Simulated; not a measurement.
## Bands, cutoff and cost in G0W0 for HfS2 (layers cut from the bulk crystal)

Aim: see how the G0W0 gap of HfS2 (layers cut from the bulk crystal) on PBE moves with empty bands and screening cutoff, and what each rung costs.

Main program and level: unnamed code; G0W0 on PBE, plane waves, PAW; PAW set soft_1.

**1. Set-up**

The cell holds 9 atoms: 6 S and 3 Hf. Cell: a = 3.615 Å, b = 3.615 Å, c = 52.100 Å, α = 90.0°, β = 90.0°, γ = 120.0°. It derives from HfS2. Regions: layer 1, 3 atoms (2 S and 1 Hf); layer 2, 3 atoms (2 S and 1 Hf); layer 3, 3 atoms (2 S and 1 Hf). Vacuum lies along c.

The structure was relaxed with PBE-D3(BJ). The runs that relaxed it are not among those shown. Spin-orbit coupling is left out unless a step names it. The Coulomb interaction is cut off across the vacuum.

**2. 198 empty bands, screening to 28 eV**

G0W0 replaces the xc potential by the self-energy, built once from these orbitals. Only a window of levels is corrected, while the sums run over the empty bands that the input names. This step takes PAW set soft_1 files.

Input file input.yaml:

```yaml
crystal:
  lattice:
    - [3.6146916318, 0.0, 0.0]
    - [-1.8073458159, 3.13041478, 0.0]
    - [0.0, 0.0, 52.1]
  atoms:
    - { symbol: S, position: [0.3333333333, 0.6666666667, 0.3613038786] }
    - { symbol: Hf, position: [0.0, 0.0, 0.3892442734] }
    - { symbol: S, position: [0.6666666667, 0.3333333333, 0.4171351214] }
    - { symbol: S, position: [0.3333333333, 0.6666666667, 0.4721230365] }
    - { symbol: Hf, position: [0.0, 0.0, 0.5] }
    - { symbol: S, position: [0.6666666667, 0.3333333333, 0.5278769635] }
    - { symbol: S, position: [0.3333333333, 0.6666666667, 0.5828648786] }
    - { symbol: Hf, position: [0.0, 0.0, 0.6107557266] }
    - { symbol: S, position: [0.6666666667, 0.3333333333, 0.6386961214] }
  periodic: [true, true, false]
kpoints:
  mp_grid: { grid: [6, 6, 1] }
hamiltonian:
  xc: pbe
  pseudopotentials: { kind: paw, paw: { folder: soft_1 } }
scf:
  occupations: { method: fixed }
gw:
  n_empty_bands: 198
  ecut_chi: 28
  qp_bands: [v3, c3]
  qp_kpoints: band_edges
  screening: { model: contour_deformation }
```

Started as:

```bash
$ dft run input.yaml --threads 4 --pin off --max-ram 17510MiB --backend cpu --events-out ev --progress --plain --runs-dir out
```

Numbers of over 12 decimals in the logs are rounded to 6 here.

Log:

```text
Engine: dft, aarch64-unknown-linux-gnu
Pseudopotentials: kind: paw
Pseudopotential: S, paw, valence charge 6, recommended cutoff 420 eV (normal), soft_1/S.paw
Pseudopotential: Hf, paw, valence charge 26, recommended cutoff 420 eV (normal), soft_1/Hf.paw
Functional definition: PBE
  parameter kappa = 0.804
  parameter beta = 0.066725
  exchange = pbe_x(kappa = kappa, mu = beta*pi^2/3)
  correlation = pbe_c(beta = beta)
Crystal: 9 atoms, lattice volume = 589.537 Å³
Basis set: ecut = 420 eV, 11407 PW (Γ)
Bands: 69, of which v1, the nominal top of the filled ones, is band 57 counted from 1 (56 counted from 0)
Symmetry: 12 space group operations
Space group: P-3m1 (ITA 164), of the structure as read, at distance tolerance 8.4e-5 Å
k-points: 7 of 36
Non-local potential: S, projectors of the file, l = 0: 2, l = 1: 2, l = 2: 1
Non-local potential: Hf, projectors of the file, l = 0: 3, l = 1: 2, l = 2: 2, l = 3: 3
PAW form: soft (Blöchl's): semilocal exchange-correlation on the pseudo side does not see the compensation charge
PAW one-centre angular grid: S, 110 points (default); XC on 64 Gauss nodes
PAW one-centre angular grid: Hf, 590 points (default); XC on 64 Gauss nodes
Initial density: superposition of atomic densities (neutral atoms: chi_scale 0, normalization atom)
Initial wavefunctions: pseudopotential atomic-orbital guess
Functional: x = pbe(κ = 0.804, μ = 0.219515), c = pbe(β = 0.066725)
SCF iter   1: F=—  HF=-52595.586734 eV  |F-HF|=—  |Δ(HF+E_count)|=         —  Δρ=3.07e-2  dr2=8.86e0  ethr=3.10e-3  ⟨swp⟩=7.0  Hψ=2342  notcnv=0  defer=59
preconditioner: auto → Resta (q_TF=auto, 2.075 Å⁻¹)  ε∞=2.6  [insulator: Δε(μ)=2.066 eV  Ē_g=11.608 eV  n_scr=88 (ndim 8)  ℏωp=14.5 eV  f_vac=0.657  ε∞_Penn≈2.6  vacuum switching on, ρ_ref=9.8e-3 e/Å³]
SCF iter   2: F=—  HF=-52593.133264 eV  |F-HF|=—  |Δ(HF+E_count)|=    2.45e0  Δρ=1.20e-2  dr2=9.48e-1  ethr=3.10e-3  ⟨swp⟩=4.4  Hψ=1186  notcnv=0  defer=57
SCF iter   3: F=—  HF=-52592.975951 eV  |F-HF|=—  |Δ(HF+E_count)|=   1.57e-1  Δρ=6.06e-3  dr2=1.77e-1  ethr=8.31e-4  ⟨swp⟩=3.1  Hψ=1072  notcnv=0  defer=63
SCF iter   4: F=—  HF=-52592.983132 eV  |F-HF|=—  |Δ(HF+E_count)|=   7.18e-3  Δρ=2.57e-3  dr2=2.41e-2  ethr=1.56e-4  ⟨swp⟩=3.4  Hψ=1115  notcnv=0  defer=69
SCF iter   5: F=—  HF=-52592.988020 eV  |F-HF|=—  |Δ(HF+E_count)|=   4.89e-3  Δρ=5.47e-4  dr2=4.45e-3  ethr=2.12e-5  ⟨swp⟩=3.4  Hψ=1017  notcnv=0  defer=70
SCF iter   6: F=—  HF=-52592.986688 eV  |F-HF|=—  |Δ(HF+E_count)|=   1.33e-3  Δρ=2.51e-4  dr2=1.99e-3  ethr=3.90e-6  ⟨swp⟩=3.9  Hψ=1020  notcnv=0  defer=70
SCF iter   7: F=—  HF=-52592.986513 eV  |F-HF|=—  |Δ(HF+E_count)|=   1.76e-4  Δρ=1.10e-4  dr2=8.01e-5  ethr=1.75e-6  ⟨swp⟩=3.1  Hψ=820  notcnv=0  defer=69
SCF iter   8: F=—  HF=-52592.986567 eV  |F-HF|=—  |Δ(HF+E_count)|=   5.40e-5  Δρ=4.76e-5  dr2=1.29e-5  ethr=7.02e-8  ⟨swp⟩=3.6  Hψ=1122  notcnv=0  defer=61
SCF iter   9: F=—  HF=-52592.986583 eV  |F-HF|=—  |Δ(HF+E_count)|=   1.61e-5  Δρ=1.41e-5  dr2=8.30e-7  ethr=1.13e-8  ⟨swp⟩=3.0  Hψ=922  notcnv=0  defer=61
SCF iter  10: F=-52592.986583 eV  HF=-52592.986583 eV  |F-HF|=1.31e-8  |Δ(HF+E_count)|=   6.23e-8  Δρ=2.34e-6  dr2=5.37e-8  ethr=8.77e-11  ⟨swp⟩=25.1  Hψ=4050  notcnv=0
SCF 1 converged in 10 iterations: F = -52592.986583 eV  dr2 = 5.37e-8
  greatest PAW one-centre occupation: 0.999 electrons in one spin orbital (limit 2), on the Hf atom at site 7 (counted from 0), in its partial waves of l = 0
NSCF: frozen V_eff on 7 k-points
G₀W₀ screening: q 1/7
[... further progress lines ...]
SCF converged after 10 iterations
Free energy (F): -52592.986583 eV
Harris-Foulkes:  -52592.986583 eV  (|F-HF|=1.31e-8)
Internal energy: -52592.986583 eV  (E = F + TS)
E sigma→0 (E₀):  -52592.986583 eV
Fermi energy:    -6.312126 eV
--- Per-component energies (eV) ---
  E_band       = -2371.291838
  E_kinetic    = 1849.888389
  E_local      = -805288.114917  (includes V_loc(G=0)·N_el)
  E_nonlocal   = 390.282453
  E_hartree    = 401086.464024
  E_xc         = -1332.263019
  E_vxc        = -1259.445507  (∫ρ·V_xc dr)
  E_paw        = -26744.584604  (= ΣΔE_a)
  E_vpaw       = -236.792910  (= ΣTr[D̂ρ^β])
  E_aug_tail   = 0.000246  (compensation charges beyond the density's cutoff)
  E_ewald      = 377445.340845
  E_smearing   = -0.000000  (= −TS)
  E_closure    = 0.000000  (closes the sum)
  Σ components = -52592.986583   (vs F -52592.986583, Δ=0.00e0)
--- Band table (eV; the first three rows and the last of 7) ---
  k-point 0: bands = [... 53 lower, -6.3601, -6.3601, -6.3121, -6.3121, -4.3223, -4.3223, -4.2938, -4.2938, ... 8 higher]
  k-point 1: bands = [... 53 lower, -6.9481, -6.8782, -6.7999, -6.4285, -4.4610, -4.4342, -4.4245, -3.5347, ... 8 higher]
  k-point 2: bands = [... 53 lower, -7.4011, -7.3171, -7.2806, -6.9500, -5.0064, -4.9527, -4.9114, -2.6390, ... 8 higher]
  k-point 6: bands = [... 53 lower, -8.1800, -8.1167, -8.1167, -7.9645, -3.6193, -3.5290, -3.4624, -2.9005, ... 8 higher]
--- G₀W₀: contour deformation, 7 samples at zero and on the imaginary axis and 1 off it, 36 q-points, 198 empty bands' worth ---
  eigenvalues of the whole cell's RPA ε∞ on this k-mesh (on a slab, of 1 + 4πα/V) = 1.2674, 4.7116, 4.7116; static W/v taken at q = 0 is 0.346599
  bands read: the sum over 255 bands ends inside a degenerate multiplet in 1 slot, whose members it reads at an even weight; the widest, k=6: bands 255 to 256 (counted from 1) at 1/2 each
  gw.qp_kpoints: band_edges: 4 of 7 stored k-points solved, in 1 pass; an edge of the gap read off the rows below is read off those points alone
    valence top: of the k-points left out ik 4 came nearest to being solved in a further pass, in band 57 (counted from 1, as in the quasiparticle table): it holds the edge there only if its correction is more favourable than any solved in that band by at least 0.569 eV; those differ by 0.118 eV
    conduction bottom: of the k-points left out ik 5 came nearest to being solved in a further pass, in band 58 (counted from 1, as in the quasiparticle table): it holds the edge there only if its correction is more favourable than any solved in that band by at least 0.874 eV; those differ by 0.179 eV
    ik  band        ε_KS         Σx   Σc(E_QP)       V_xc       Z   E_QP_lin       E_QP  E_QP is
     0    55     -6.3601   -18.6287     2.3305   -16.3385  0.7514    -6.3198    -6.3198  root
     0    56     -6.3121   -18.6680     2.3254   -16.4069  0.7543    -6.2479    -6.2477  root
     0    57     -6.3121   -18.6680     2.3254   -16.4069  0.7543    -6.2479    -6.2477  root
     0    58     -4.3223   -10.7326    -4.0687   -15.8535  0.7553    -3.2315    -3.2700  root
     0    59     -4.3223   -10.7326    -4.0687   -15.8535  0.7553    -3.2315    -3.2700  root
     0    60     -4.2938   -10.7707    -4.0655   -15.9090  0.7516    -3.1781    -3.2210  root
     1    55     -6.8782   -18.1884     2.2590   -15.9598  0.7492    -6.8479    -6.8478  root
     1    56     -6.7999   -17.9997     2.5242   -15.4215  0.7407    -6.8539    -6.8538  root
     1    57     -6.4285   -18.2393     2.4206   -15.8662  0.7484    -6.3810    -6.3809  root
     1    58     -4.4610   -10.4706    -3.8397   -15.2915  0.7573    -3.4483    -3.4799  root
     1    59     -4.4342   -10.4789    -3.8556   -15.3370  0.7535    -3.3966    -3.4317  root
     1    60     -4.4245   -10.4767    -3.8692   -15.3414  0.7544    -3.3951    -3.4291  root
     2    55     -7.3171   -18.4245     2.5979   -15.7787  0.7437    -7.3650    -7.3650  root
     2    56     -7.2806   -17.9962     2.6945   -15.2037  0.7316    -7.3789    -7.3786  root
     2    57     -6.9500   -18.2438     2.5896   -15.6429  0.7416    -6.9613    -6.9613  root
     2    58     -5.0064   -10.0792    -3.5840   -14.5631  0.7608    -4.0828    -4.1065  root
     2    59     -4.9527   -10.1659    -3.5362   -14.6247  0.7575    -4.0038    -4.0301  root
     2    60     -4.9114   -10.3081    -3.5164   -14.7418  0.7591    -3.9689    -3.9942  root
     3    55     -7.4096   -18.6126     2.7761   -15.7316  0.7389    -7.5148    -7.5145  root
     3    56     -7.3119   -18.6902     2.7578   -15.8619  0.7438    -7.3826    -7.3824  root
     3    57     -7.2455   -18.2258     2.6939   -15.4782  0.7387    -7.2993    -7.2992  root
     3    58     -5.2091   -10.2131    -3.4041   -14.4906  0.7611    -4.3147    -4.3358  root
     3    59     -5.1388   -10.3422    -3.3559   -14.6015  0.7575    -4.2110    -4.2354  root
     3    60     -5.1070   -10.3953    -3.3559   -14.6464  0.7595    -4.1887    -4.2118  root
```

Run time: 2.2 min. Hardware: 4 threads of Arm Neoverse V2, shared host; peak memory 2.2 GiB; 8.7 min of CPU time.

This step gave:

```yaml
bands_summed: 255
plane_waves_in_the_screening_matrix: 231
q_points_in_the_mesh: 36
g0w0_gap_on_the_mesh: 1.912 eV
k_of_the_valence_top: 0, 0, 0
k_of_the_conduction_bottom: 0, -0.5, 0
starting_gap_on_the_mesh: 1.103 eV
z_at_the_valence_top: 0.7543
z_at_the_conduction_bottom: 0.7611
least_direct_g0w0_gap_on_the_computed_points: 2.855 eV
```

The gap on the mesh goes from 1.10 eV to 1.91 eV, a correction of +0.81 eV. Between the two edge states, bare exchange in place of the xc potential would open the gap by 6.54 eV, and correlation takes back 5.73 eV.

**3. 473 empty bands, screening to 50 eV**

Another rung: the empty bands reach about as high as the screening cutoff, so the two stay in balance.

Edit input.yaml of step 2 so:

```diff
@@ -23,5 +23,6 @@
   occupations: { method: fixed }
+  convergence: { dr2_threshold: 1.0e-10 }
 gw:
-  n_empty_bands: 198
-  ecut_chi: 28
+  n_empty_bands: 473
+  ecut_chi: 50.0
   qp_bands: [v3, c3]
```

Log:

```text
[...]
Crystal: 9 atoms, lattice volume = 589.537 Å³
Basis set: ecut = 420 eV, 11407 PW (Γ)
Bands: 69, of which v1, the nominal top of the filled ones, is band 57 counted from 1 (56 counted from 0)
Symmetry: 12 space group operations
[...]
k-points: 7 of 36
[...]
SCF iter   1: F=—  HF=-52595.586734 eV  |F-HF|=—  |Δ(HF+E_count)|=         —  Δρ=3.07e-2  dr2=8.86e0  ethr=3.10e-3  ⟨swp⟩=7.0  Hψ=2342  notcnv=0  defer=59
[...]
SCF iter  14: F=-52592.986583 eV  HF=-52592.986583 eV  |F-HF|=5.09e-11  |Δ(HF+E_count)|=  5.24e-10  Δρ=8.52e-8  dr2=3.94e-11  ethr=1.00e-12  ⟨swp⟩=26.7  Hψ=3558  notcnv=0
SCF 1 converged in 14 iterations: F = -52592.986583 eV  dr2 = 3.94e-11
[...]
NSCF: frozen V_eff on 7 k-points
G₀W₀ screening: q 1/7
[... further progress lines ...]
SCF converged after 14 iterations
Free energy (F): -52592.986583 eV
[...]
Internal energy: -52592.986583 eV  (E = F + TS)
E sigma→0 (E₀):  -52592.986583 eV
Fermi energy:    -6.311982 eV
[...]
--- Band table (eV; the first three rows and the last of 7) ---
  k-point 0: bands = [... 53 lower, -6.3600, -6.3600, -6.3120, -6.3120, -4.3221, -4.3221, -4.2937, -4.2937, ... 8 higher]
  k-point 1: bands = [... 53 lower, -6.9479, -6.8781, -6.7997, -6.4283, -4.4609, -4.4341, -4.4244, -3.5345, ... 8 higher]
  k-point 2: bands = [... 53 lower, -7.4009, -7.3169, -7.2805, -6.9499, -5.0063, -4.9526, -4.9112, -2.6388, ... 8 higher]
  k-point 6: bands = [... 53 lower, -8.1798, -8.1165, -8.1165, -7.9644, -3.6191, -3.5288, -3.4623, -2.9004, ... 8 higher]
[...]
0    55     -6.3600   -18.6286     2.0720   -16.3385  0.7420    -6.5793    -6.5781  root
     0    56     -6.3120   -18.6680     2.0625   -16.4069  0.7447    -6.5114    -6.5106  root
     0    57     -6.3120   -18.6680     2.0625   -16.4069  0.7447    -6.5114    -6.5106  root
     0    58     -4.3221   -10.7325    -4.3533   -15.8535  0.7485    -3.5362    -3.5544  root
     0    59     -4.3221   -10.7325    -4.3533   -15.8535  0.7485    -3.5362    -3.5544  root
     0    60     -4.2937   -10.7707    -4.3476   -15.9090  0.7449    -3.4824    -3.5029  root
     1    55     -6.8781   -18.1884     2.0032   -15.9598  0.7406    -7.1048    -7.1036  root
     1    56     -6.7997   -17.9996     2.2917   -15.4215  0.7316    -7.0885    -7.0862  root
[...]
3    57     -7.2454   -18.2258     2.4628   -15.4782  0.7293    -7.5326    -7.5302  root
     3    58     -5.2089   -10.2131    -3.6575   -14.4905  0.7541    -4.5793    -4.5890  root
     3    59     -5.1387   -10.3422    -3.6063   -14.6016  0.7503    -4.4742    -4.4857  root
     3    60     -5.1068   -10.3953    -3.6085   -14.6464  0.7522    -4.4536    -4.4643  root
```

It took 6 min on 4 threads; peak memory 4.7 GiB; 23 min of CPU time.

This step gave:

- bands summed: 530
- plane waves in the screening matrix: 469
- q-points in the mesh: 36
- G0W0 gap on the mesh: 1.922 eV
- k of the valence top: 0, 0, 0
- k of the conduction bottom: 0, -0.5, 0
- starting gap on the mesh: 1.103 eV
- Z at the valence top: 0.7447
- Z at the conduction bottom: 0.7541
- least direct G0W0 gap on the computed points: 2.834 eV

Against the run with 6×6×1 mesh, 198 empty bands, screening to 28 eV, PAW set soft_1 files, the gap moves by +0.010 eV.

**4. Convergence and cost**

Times are wall times on 4 threads of Arm Neoverse V2, shared host, good to a factor of about two.

```
 mesh           files            frequency  bands summed  cutoff (eV)  start (eV)  G0W0 (eV)     time  host memory (GiB)
6×6×1  PAW set soft_1  contour deformation           255           28       1.103      1.912  2.2 min                2.2
6×6×1  PAW set soft_1  contour deformation           530           50       1.103      1.922    6 min                4.7
```

How the two edges are built up, in eV (the quasiparticle level is the starting level plus Σx plus Σc less Vxc):

```
      run               edge  start      Σx     Σc     Vxc     Z     QP
255 bands        valence top  -6.31  -18.67   2.33  -16.41  0.75  -6.25
255 bands  conduction bottom  -5.21  -10.21  -3.40  -14.49  0.76  -4.34
530 bands        valence top  -6.31  -18.67   2.06  -16.41  0.74  -6.51
530 bands  conduction bottom  -5.21  -10.21  -3.66  -14.49  0.75  -4.59
```

**5. Outcome**

* 255 bands, 28 eV: 1.912 eV
* 530 bands, 50 eV: 1.922 eV
* estimated limit in bands and cutoff: 1.93 eV
* mesh and start: 6×6×1, PBE

In words: A line in one over the bands through the two rungs gives 1.93 eV, +0.01 eV from the top rung; with two points alone it is an unchecked estimate. The rungs stand 0.02 eV (255 bands) and 0.01 eV (530 bands) from it. From 255 to 530 bands the gap moves by +0.01 eV while the time grows 2.7-fold. Σc changes by −0.26 eV at the valence top and −0.25 eV at the conduction bottom, so the levels themselves move more than the gap between them. The mesh in the plane is coarse for a sheet; gap and any exciton binding can still move on denser ones. The many-body steps are scalar-relativistic: spin-orbit coupling is not in them.

[Paths, hosts, dates, memory and timing lines, banners, echoed tables and standing remarks are left out of the program output.]

[Logs are printed without paths, hosts, clocks, repeated set-up lines and the standing remarks that a program may print on its own settings, such as how far it seeks lower states.]

[Runs of the session that timed out or met a known fault of the program may be left out.]

[Cells called generated may have been cut or substituted from an entry of the Crystallography Open Database or the Materials Project.]

[Hosts, paths, dates, database ids (printed as entryN), source tags and the programs' standing remarks are cut or masked in the printed files.]
